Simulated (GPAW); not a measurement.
**WS2 (Tungstenite): what the settings do to the optical spectrum**

Aim: to see which settings the spectrum of WS2 (Tungstenite) depends on, and what each costs. The cell comes from an older database entry, whose edges can differ from later determinations, mostly by under a per cent.

Method: DFT, PBE, plane-wave PAW (GPAW data sets), scalar-relativistic, RPA, optical limit, in GPAW 26.7.0.

The database entry behind the starting cell differs from later determinations by our own check (an axis about 1.4 % long against later determinations), so it need not match the best structure at ambient conditions.

## Step 1: Starting point

Symmetry: P6_3/mmc, No. 194, hexagonal system. The conventional cell has a = 3.180 Å, b = 3.180 Å, c = 12.500 Å, α = 90.00°, β = 90.00°, γ = 120.00°. Nearest to W lie 6 S at 2.41 Å. S has 3 W at 2.41 Å nearest. Farther neighbours and most contacts between anions are not listed.

Coordinates:

```
W S
1.0
     3.18000    0.00000    0.00000
    -1.59000    2.75396    0.00000
     0.00000    0.00000   12.50000
W S
2 4
Direct
  0.66667 0.33333 0.75000
  0.33333 0.66667 0.25000
  0.66667 0.33333 0.37500
  0.33333 0.66667 0.87500
  0.66667 0.33333 0.12500
  0.33333 0.66667 0.62500
```

## Step 2: Dielectric function, RPA

Transitions between filled and empty bands, summed over the zone, give the optical response, so mesh, band count and broadening shape it.

The induced potential is part of this response.

Contents of df.py:

```python
from gpaw.response.df import DielectricFunction

df = DielectricFunction('full.gpw', frequencies={'type': 'nonlinear', 'domega0': 0.03, 'omega2': 8},
                        ecut=70,
                        eta=0.12,
                        nbands=84,
                        txt='df.txt')
for direction in ['x', 'z']:
    df.get_dielectric_function(xc='RPA', direction=direction, filename=f'df_{direction}.csv')
```

Launch:

```bash
$ OMP_NUM_THREADS=1 python df.py
```

Numbers of over 12 decimals in the logs are rounded to 6 here.

Output:

```text
Using integrator: PointIntegrator
NonLinearFrequencyDescriptor(from 0.000 to 105.287 eV, 545 points)
Nonperiodic BCs:  [False False False]
Using integrator: PointIntegrator
NonLinearFrequencyDescriptor(from 0.000 to 105.287 eV, 545 points)
Nonperiodic BCs:  [False False False]

Calculating chi0 body with:
    Ground state adapter containing:
    Number of spins: 1
    Number of kpoints: 432
    Number of irreducible kpoints: 50
    Number of completely occupied states: 26
    Number of partially occupied states: 26

    Linear response parametrization:
    q_c: [0.0, 0.0, 0.0]
[...]
Calculating chi0 optical extensions with:
    Ground state adapter containing:
    Number of spins: 1
    Number of kpoints: 432
    Number of irreducible kpoints: 50
    Number of completely occupied states: 26
    Number of partially occupied states: 26

    Linear response parametrization:
    Number of frequency points: 545
    Planewave cutoff: 70.0
    Number of bands: 84
    Number of planewaves: 149
    Broadening (eta): 0.12
Integrating chi0 head and wings.

Symmetries of q_c:
    Direct symmetries (Uq -> q): 12
    Indirect symmetries (TUq -> q): 0
In total 12 allowed symmetries.

50 groups of equivalent kpoints. 88.425926% reduction.

Integral kind: spectral function wings
```

It took 1.8 min on 1 thread of Arm Neoverse V1, shared host; peak memory 0.83 GiB.

Numbers from this step:

* electronic dielectric constant ε∞, mean over x, y and z (by symmetry where fewer were run): 9.882
* main peak of Im epsilon, first axis: 3.353 eV

Values under the direct gap are tails of Lorentzian lines. Im ε against photon energy; read off at these points:

| photon energy (eV) | E ∥ x | E ∥ z |
| --- | --- | --- |
| 0.00 | 0 | 0 |
| 0.50 | 0.113 | 0.0179 |
| 1.00 | 0.290 | 0.0412 |
| 1.50 | 0.926 | 0.0815 |
| 2.00 | 2.72 | 0.193 |
| 2.50 | 11.4 | 1.23 |
| 3.00 | 15.4 | 2.98 |
| 3.34 | 16.5 | 2.94 |
| 3.50 | 16.1 | 2.56 |
| 4.00 | 12.5 | 2.27 |
| 4.50 | 12.1 | 2.11 |
| 4.65 | 13.3 | 1.85 |
| 5.00 | 11.5 | 2.03 |
| 5.50 | 7.96 | 1.96 |
| 6.00 | 8.81 | 2.14 |
| 6.50 | 7.43 | 2.33 |
| 7.00 | 6.28 | 2.46 |
| 7.50 | 5.81 | 2.91 |
| 8.00 | 3.95 | 3.19 |
| 8.50 | 4.04 | 3.54 |
| 9.00 | 3.41 | 4.56 |
| 9.50 | 3.91 | 5.15 |
| 10.00 | 3.41 | 6.22 |
| 10.50 | 3.10 | 5.18 |
| 11.00 | 3.41 | 5.78 |
| 11.50 | 3.19 | 7.79 |
| 12.00 | 2.87 | 6.41 |
| 12.50 | 2.33 | 4.06 |
| 13.00 | 2.17 | 2.92 |
| 13.50 | 2.09 | 2.27 |

The most distinct maxima of the Im ε (E ∥ x) lie at 3.34 and 4.65 eV, the highest at 3.34 eV. 

## Step 3: Scissors of 2 eV

The gap is opened by hand; the transitions move up and the static response falls.

df.py, as its differences from that of step 2:

```diff
@@ -6,2 +6,3 @@
                         nbands=84,
+                        eshift=2,
                         txt='df.txt')
```

Launch:

```bash
$ OMP_NUM_THREADS=1 python df.py
```

Output:

```text
Using integrator: PointIntegrator
NonLinearFrequencyDescriptor(from 0.000 to 105.287 eV, 545 points)
Nonperiodic BCs:  [False False False]
Using integrator: PointIntegrator
NonLinearFrequencyDescriptor(from 0.000 to 105.287 eV, 545 points)
Nonperiodic BCs:  [False False False]

Calculating chi0 body with:
    Ground state adapter containing:
    Number of spins: 1
    Number of kpoints: 432
    Number of irreducible kpoints: 50
    Number of completely occupied states: 26
    Number of partially occupied states: 26

    Linear response parametrization:
    q_c: [0.0, 0.0, 0.0]
[...]
Calculating chi0 optical extensions with:
    Ground state adapter containing:
    Number of spins: 1
    Number of kpoints: 432
    Number of irreducible kpoints: 50
    Number of completely occupied states: 26
    Number of partially occupied states: 26

    Linear response parametrization:
    Number of frequency points: 545
    Planewave cutoff: 70.0
    Number of bands: 84
    Number of planewaves: 149
    Broadening (eta): 0.12
Integrating chi0 head and wings.

Symmetries of q_c:
    Direct symmetries (Uq -> q): 12
    Indirect symmetries (TUq -> q): 0
In total 12 allowed symmetries.

50 groups of equivalent kpoints. 88.425926% reduction.

Integral kind: spectral function wings
```

Wall time 1.7 min (1 thread); peak memory 0.83 GiB.

Numbers from this step:

```
electronic dielectric constant ε∞, mean over x, y and z (by symmetry where fewer were run) : 7.214
main peak of Im epsilon, first axis                                                        : 5.365 eV
```

The runs together, line E ∥ x. Table of Im ε, E ∥ x by photon energy; read off at these points:

| photon energy (eV) | base run | scissors of 2 eV |
| --- | --- | --- |
| 0.00 | 0 | 0 |
| 0.50 | 0.113 | 0.0248 |
| 1.00 | 0.290 | 0.0524 |
| 1.50 | 0.926 | 0.0866 |
| 2.00 | 2.72 | 0.134 |
| 2.50 | 11.4 | 0.211 |
| 3.00 | 15.4 | 0.365 |
| 3.34 | 16.5 | 0.640 |
| 3.50 | 16.1 | 0.993 |
| 4.00 | 12.5 | 2.80 |
| 4.50 | 12.1 | 11.5 |
| 4.65 | 13.3 | 11.5 |
| 5.00 | 11.5 | 15.6 |
| 5.37 | 8.96 | 16.8 |
| 5.50 | 7.96 | 16.3 |
| 6.00 | 8.81 | 12.8 |
| 6.50 | 7.43 | 12.1 |
| 7.00 | 6.28 | 11.5 |
| 7.50 | 5.81 | 8.03 |
| 8.00 | 3.95 | 8.84 |
| 8.50 | 4.04 | 7.48 |
| 9.00 | 3.41 | 6.33 |
| 9.50 | 3.91 | 5.82 |
| 10.00 | 3.41 | 3.98 |
| 10.50 | 3.10 | 4.06 |
| 11.00 | 3.41 | 3.43 |
| 11.50 | 3.19 | 3.94 |
| 12.00 | 2.87 | 3.43 |
| 12.50 | 2.33 | 3.10 |
| 13.00 | 2.17 | 3.43 |
| 13.50 | 2.09 | 3.21 |

ε∞ goes from 9.88 to 7.21 and the main peak goes from 3.35 to 5.36 eV, at about the same cost.

## Step 4: Scissors of 3 eV

A scissors shift moves all empty bands up rigidly, as a cheap stand-in for the quasiparticle correction.

df.py, as its differences from that of step 3:

```diff
@@ -6,3 +6,3 @@
                         nbands=84,
-                        eshift=2,
+                        eshift=3,
                         txt='df.txt')
```

Launch:

```bash
$ OMP_NUM_THREADS=1 python df.py
```

Output:

```text
Using integrator: PointIntegrator
NonLinearFrequencyDescriptor(from 0.000 to 105.287 eV, 545 points)
Nonperiodic BCs:  [False False False]
Using integrator: PointIntegrator
NonLinearFrequencyDescriptor(from 0.000 to 105.287 eV, 545 points)
Nonperiodic BCs:  [False False False]

Calculating chi0 body with:
    Ground state adapter containing:
    Number of spins: 1
    Number of kpoints: 432
    Number of irreducible kpoints: 50
    Number of completely occupied states: 26
    Number of partially occupied states: 26

    Linear response parametrization:
    q_c: [0.0, 0.0, 0.0]
[...]
Calculating chi0 optical extensions with:
    Ground state adapter containing:
    Number of spins: 1
    Number of kpoints: 432
    Number of irreducible kpoints: 50
    Number of completely occupied states: 26
    Number of partially occupied states: 26

    Linear response parametrization:
    Number of frequency points: 545
    Planewave cutoff: 70.0
    Number of bands: 84
    Number of planewaves: 149
    Broadening (eta): 0.12
Integrating chi0 head and wings.

Symmetries of q_c:
    Direct symmetries (Uq -> q): 12
    Indirect symmetries (TUq -> q): 0
In total 12 allowed symmetries.

50 groups of equivalent kpoints. 88.425926% reduction.

Integral kind: spectral function wings
```

Elapsed: 1.8 min, on 1 thread; peak memory 0.83 GiB.

This step gave:

```
electronic dielectric constant ε∞, mean over x, y and z (by symmetry where fewer were run) : 6.457
main peak of Im epsilon, first axis                                                        : 6.363 eV
```

The runs together, line E ∥ x. The Im ε, E ∥ x by photon energy; read off at these points:

| photon energy (eV) | base run | scissors of 3 eV |
| --- | --- | --- |
| 0.00 | 0 | 0 |
| 0.50 | 0.113 | 0.0150 |
| 1.00 | 0.290 | 0.0311 |
| 1.50 | 0.926 | 0.0497 |
| 2.00 | 2.72 | 0.0728 |
| 2.50 | 11.4 | 0.104 |
| 3.00 | 15.4 | 0.149 |
| 3.34 | 16.5 | 0.194 |
| 3.50 | 16.1 | 0.223 |
| 4.00 | 12.5 | 0.376 |
| 4.50 | 12.1 | 1.01 |
| 4.65 | 13.3 | 1.97 |
| 5.00 | 11.5 | 2.82 |
| 5.50 | 7.96 | 11.5 |
| 6.00 | 8.81 | 15.6 |
| 6.39 | 7.92 | 16.8 |
| 6.50 | 7.43 | 16.4 |
| 7.00 | 6.28 | 12.8 |
| 7.50 | 5.81 | 12.2 |
| 8.00 | 3.95 | 11.5 |
| 8.50 | 4.04 | 8.07 |
| 9.00 | 3.41 | 8.85 |
| 9.50 | 3.91 | 7.49 |
| 10.00 | 3.41 | 6.34 |
| 10.50 | 3.10 | 5.83 |
| 11.00 | 3.41 | 3.99 |
| 11.50 | 3.19 | 4.06 |
| 12.00 | 2.87 | 3.43 |
| 12.50 | 2.33 | 3.93 |
| 13.00 | 2.17 | 3.44 |
| 13.50 | 2.09 | 3.10 |

ε∞ goes from 9.88 to 6.46 and the main peak goes from 3.35 to 6.36 eV, at about the same cost.

## Step 5: ALDA kernel

ALDA on top of RPA lets exchange and correlation respond too.

This step: DFT, PBE, plane-wave PAW (GPAW data sets), scalar-relativistic, linear-response TDDFT with the ALDA kernel, optical limit (GPAW 26.7.0).

Contents of df.py:

```python
from gpaw.response.df import DielectricFunction

df = DielectricFunction('full.gpw', frequencies={'type': 'nonlinear', 'domega0': 0.03, 'omega2': 8},
                        ecut=70,
                        eta=0.12,
                        nbands=84,
                        txt='df.txt')
for direction in ['x', 'z']:
    df.get_dielectric_function(xc='ALDA', direction=direction, filename=f'df_{direction}.csv')
```

Launch:

```bash
$ OMP_NUM_THREADS=1 python df.py
```

Output:

```text
Using integrator: PointIntegrator
NonLinearFrequencyDescriptor(from 0.000 to 105.287 eV, 545 points)
Nonperiodic BCs:  [False False False]
Using integrator: PointIntegrator
NonLinearFrequencyDescriptor(from 0.000 to 105.287 eV, 545 points)
Nonperiodic BCs:  [False False False]

Calculating chi0 body with:
    Ground state adapter containing:
    Number of spins: 1
    Number of kpoints: 432
    Number of irreducible kpoints: 50
    Number of completely occupied states: 26
    Number of partially occupied states: 26

    Linear response parametrization:
    q_c: [0.0, 0.0, 0.0]
[...]
Calculating chi0 optical extensions with:
    Ground state adapter containing:
    Number of spins: 1
    Number of kpoints: 432
    Number of irreducible kpoints: 50
    Number of completely occupied states: 26
    Number of partially occupied states: 26

    Linear response parametrization:
    Number of frequency points: 545
    Planewave cutoff: 70.0
    Number of bands: 84
    Number of planewaves: 149
    Broadening (eta): 0.12
Integrating chi0 head and wings.

Symmetries of q_c:
    Direct symmetries (Uq -> q): 12
    Indirect symmetries (TUq -> q): 0
In total 12 allowed symmetries.

50 groups of equivalent kpoints. 88.425926% reduction.

Integral kind: spectral function wings
```

Wall time 2.8 min (1 thread); peak memory 2 GiB.

This step gave:

* electronic dielectric constant ε∞, mean over x, y and z (by symmetry where fewer were run): 10.20
* main peak of Im epsilon, first axis: 3.013 eV

The runs together, line E ∥ x. Im ε, E ∥ x against photon energy; read off at these points:

| photon energy (eV) | base run | ALDA kernel |
| --- | --- | --- |
| 0.00 | 0 | 0 |
| 0.50 | 0.113 | 0.120 |
| 1.00 | 0.290 | 0.309 |
| 1.50 | 0.926 | 0.994 |
| 2.00 | 2.72 | 2.94 |
| 2.50 | 11.4 | 12.8 |
| 3.00 | 15.4 | 16.5 |
| 3.34 | 16.5 | 16.5 |
| 3.50 | 16.1 | 15.6 |
| 4.00 | 12.5 | 11.8 |
| 4.50 | 12.1 | 12.7 |
| 4.65 | 13.3 | 13.8 |
| 5.00 | 11.5 | 11.8 |
| 5.50 | 7.96 | 8.26 |
| 6.00 | 8.81 | 9.17 |
| 6.50 | 7.43 | 7.54 |
| 7.00 | 6.28 | 6.34 |
| 7.50 | 5.81 | 5.73 |
| 8.00 | 3.95 | 4.01 |
| 8.50 | 4.04 | 4.11 |
| 9.00 | 3.41 | 3.46 |
| 9.50 | 3.91 | 3.96 |
| 10.00 | 3.41 | 3.48 |
| 10.50 | 3.10 | 3.20 |
| 11.00 | 3.41 | 3.53 |
| 11.50 | 3.19 | 3.28 |
| 12.00 | 2.87 | 2.91 |
| 12.50 | 2.33 | 2.39 |
| 13.00 | 2.17 | 2.21 |
| 13.50 | 2.09 | 2.10 |

ε∞ goes from 9.88 to 10.2 and the main peak goes from 3.35 to 3.01 eV, at 1.5 times the base run's time.

## Step 6: ALDA kernel with scissors of 0.5 eV

df.py, as its differences from that of step 5:

```diff
@@ -6,2 +6,3 @@
                         nbands=84,
+                        eshift=0.5,
                         txt='df.txt')
```

Launch:

```bash
$ OMP_NUM_THREADS=1 python df.py
```

Output:

```text
Using integrator: PointIntegrator
NonLinearFrequencyDescriptor(from 0.000 to 105.287 eV, 545 points)
Nonperiodic BCs:  [False False False]
Using integrator: PointIntegrator
NonLinearFrequencyDescriptor(from 0.000 to 105.287 eV, 545 points)
Nonperiodic BCs:  [False False False]

Calculating chi0 body with:
    Ground state adapter containing:
    Number of spins: 1
    Number of kpoints: 432
    Number of irreducible kpoints: 50
    Number of completely occupied states: 26
    Number of partially occupied states: 26

    Linear response parametrization:
    q_c: [0.0, 0.0, 0.0]
[...]
Calculating chi0 optical extensions with:
    Ground state adapter containing:
    Number of spins: 1
    Number of kpoints: 432
    Number of irreducible kpoints: 50
    Number of completely occupied states: 26
    Number of partially occupied states: 26

    Linear response parametrization:
    Number of frequency points: 545
    Planewave cutoff: 70.0
    Number of bands: 84
    Number of planewaves: 149
    Broadening (eta): 0.12
Integrating chi0 head and wings.

Symmetries of q_c:
    Direct symmetries (Uq -> q): 12
    Indirect symmetries (TUq -> q): 0
In total 12 allowed symmetries.

50 groups of equivalent kpoints. 88.425926% reduction.

Integral kind: spectral function wings
```

Wall time 2.6 min (1 thread); peak memory 2 GiB.

Read-outs, printed or worked out from the files:

| Property | Result |
| --- | --- |
| electronic dielectric constant ε∞, mean over x, y and z (by symmetry where fewer were run) | 9.243 |
| main peak of Im epsilon, first axis | 3.514 eV |

The runs together, line E ∥ x. Im ε, E ∥ x against photon energy; read off at these points:

| photon energy (eV) | base run | ALDA kernel with scissors of 0.5 eV |
| --- | --- | --- |
| 0.00 | 0 | 0 |
| 0.50 | 0.113 | 0.0732 |
| 1.00 | 0.290 | 0.169 |
| 1.50 | 0.926 | 0.344 |
| 2.00 | 2.72 | 1.02 |
| 2.50 | 11.4 | 2.95 |
| 3.00 | 15.4 | 12.8 |
| 3.34 | 16.5 | 14.6 |
| 3.50 | 16.1 | 16.6 |
| 4.00 | 12.5 | 15.6 |
| 4.50 | 12.1 | 11.8 |
| 4.65 | 13.3 | 12.5 |
| 5.00 | 11.5 | 12.7 |
| 5.50 | 7.96 | 11.8 |
| 6.00 | 8.81 | 8.27 |
| 6.50 | 7.43 | 9.20 |
| 7.00 | 6.28 | 7.54 |
| 7.50 | 5.81 | 6.36 |
| 8.00 | 3.95 | 5.72 |
| 8.50 | 4.04 | 4.01 |
| 9.00 | 3.41 | 4.12 |
| 9.50 | 3.91 | 3.46 |
| 10.00 | 3.41 | 3.97 |
| 10.50 | 3.10 | 3.49 |
| 11.00 | 3.41 | 3.20 |
| 11.50 | 3.19 | 3.54 |
| 12.00 | 2.87 | 3.28 |
| 12.50 | 2.33 | 2.91 |
| 13.00 | 2.17 | 2.40 |
| 13.50 | 2.09 | 2.22 |

ε∞ goes from 9.88 to 9.24 and the main peak goes from 3.35 to 3.51 eV, at 1.4 times the base run's time. Kernel and scissors change together here, so their effects are mixed.

## Step 7: ALDA kernel with scissors of 1 eV

df.py, as its differences from that of step 6:

```diff
@@ -6,3 +6,3 @@
                         nbands=84,
-                        eshift=0.5,
+                        eshift=1,
                         txt='df.txt')
```

Launch:

```bash
$ OMP_NUM_THREADS=1 python df.py
```

Output:

```text
Using integrator: PointIntegrator
NonLinearFrequencyDescriptor(from 0.000 to 105.287 eV, 545 points)
Nonperiodic BCs:  [False False False]
Using integrator: PointIntegrator
NonLinearFrequencyDescriptor(from 0.000 to 105.287 eV, 545 points)
Nonperiodic BCs:  [False False False]

Calculating chi0 body with:
    Ground state adapter containing:
    Number of spins: 1
    Number of kpoints: 432
    Number of irreducible kpoints: 50
    Number of completely occupied states: 26
    Number of partially occupied states: 26

    Linear response parametrization:
    q_c: [0.0, 0.0, 0.0]
[...]
Calculating chi0 optical extensions with:
    Ground state adapter containing:
    Number of spins: 1
    Number of kpoints: 432
    Number of irreducible kpoints: 50
    Number of completely occupied states: 26
    Number of partially occupied states: 26

    Linear response parametrization:
    Number of frequency points: 545
    Planewave cutoff: 70.0
    Number of bands: 84
    Number of planewaves: 149
    Broadening (eta): 0.12
Integrating chi0 head and wings.

Symmetries of q_c:
    Direct symmetries (Uq -> q): 12
    Indirect symmetries (TUq -> q): 0
In total 12 allowed symmetries.

50 groups of equivalent kpoints. 88.425926% reduction.

Integral kind: spectral function wings
```

It took 3 min on 1 thread; peak memory 2 GiB.

Read-outs, printed or worked out from the files:

| Item | Value |
| --- | --- |
| electronic dielectric constant ε∞, mean over x, y and z (by symmetry where fewer were run) | 8.497 |
| main peak of Im epsilon, first axis | 4.014 eV |

The runs together, line E ∥ x. Im ε, E ∥ x against photon energy; read off at these points:

| photon energy (eV) | base run | ALDA kernel with scissors of 1 eV |
| --- | --- | --- |
| 0.00 | 0 | 0 |
| 0.50 | 0.113 | 0.0490 |
| 1.00 | 0.290 | 0.108 |
| 1.50 | 0.926 | 0.195 |
| 2.00 | 2.72 | 0.365 |
| 2.50 | 11.4 | 1.04 |
| 3.00 | 15.4 | 2.98 |
| 3.34 | 16.5 | 8.68 |
| 3.50 | 16.1 | 12.9 |
| 4.00 | 12.5 | 16.6 |
| 4.50 | 12.1 | 15.7 |
| 4.65 | 13.3 | 14.3 |
| 5.00 | 11.5 | 11.9 |
| 5.50 | 7.96 | 12.7 |
| 6.00 | 8.81 | 11.8 |
| 6.50 | 7.43 | 8.28 |
| 7.00 | 6.28 | 9.20 |
| 7.50 | 5.81 | 7.55 |
| 8.00 | 3.95 | 6.36 |
| 8.50 | 4.04 | 5.73 |
| 9.00 | 3.41 | 4.02 |
| 9.50 | 3.91 | 4.12 |
| 10.00 | 3.41 | 3.46 |
| 10.50 | 3.10 | 3.97 |
| 11.00 | 3.41 | 3.48 |
| 11.50 | 3.19 | 3.21 |
| 12.00 | 2.87 | 3.53 |
| 12.50 | 2.33 | 3.28 |
| 13.00 | 2.17 | 2.92 |
| 13.50 | 2.09 | 2.40 |

ε∞ goes from 9.88 to 8.50 and the main peak goes from 3.35 to 4.01 eV, at 1.6 times the base run's time. Kernel and scissors change together here, so their effects are mixed.

## Step 8: Cost and result

Times are for 1 thread of Arm Neoverse V1, shared host. The series side by side:

| no. | run | electronic dielectric constant ε∞, mean over x, y and z (by symmetry where fewer were run) | main peak of Im epsilon, first axis (eV) | time | memory (GiB) |
| --- | --- | --- | --- | --- | --- |
| 1 | dielectric function, RPA | 9.882 | 3.353 | 1.8 min | 0.83 |
| 2 | scissors of 2 eV | 7.214 | 5.365 | 1.7 min | 0.83 |
| 3 | scissors of 3 eV | 6.457 | 6.363 | 1.8 min | 0.83 |
| 4 | ALDA kernel | 10.20 | 3.013 | 2.8 min | 2.0 |
| 5 | ALDA kernel with scissors of 0.5 eV | 9.243 | 3.514 | 2.6 min | 2.0 |
| 6 | ALDA kernel with scissors of 1 eV | 8.497 | 4.014 | 3 min | 2.0 |

## Step 9: What came out

| Property | Result |
| --- | --- |
| electronic dielectric constant ε∞, mean over x, y and z (by symmetry where fewer were run) (RPA) | 9.88 |
| main peak of Im epsilon, first axis | 3.35 eV |

What this shows: ε∞ moves most in “scissors of 3 eV” (-35 %), “scissors of 2 eV” (-27 %) and “ALDA kernel with scissors of 1 eV” (-14 %). Local fields change the static value along x from 13.11 to 12.26 (-6 %). Across the runs of step 8 the electronic dielectric constant ε∞, mean over x, y and z (by symmetry where fewer were run) runs from 6.46 (scissors of 3 eV) to 10.2 (ALDA kernel), while the wall time spans a factor of 1.8. In the base spectrum excitons and phonon-assisted transitions are missing; PBE gaps are as a rule too small, which pulls the onset down and ε∞ up. Spin-orbit coupling is left out although heavy atoms are present. The sum runs over mesh points, so small or evenly spaced maxima can still be ripples of the mesh. In this version of GPAW the matrix elements of the optical limit are incomplete, which can lower ε − 1 by up to a tenth where first-row anions or d states rule, and shift it by more in d metals.

[Machine, clock and banner lines and Python warnings are left out of the logs.]

[Logs are printed without paths, hosts, clocks, repeated set-up lines and the standing remarks that a program may print on its own settings, such as how far it seeks lower states.]

[Hosts, paths, dates, database ids (printed as entryN), source tags and the programs' standing remarks are cut or masked in the printed files.]
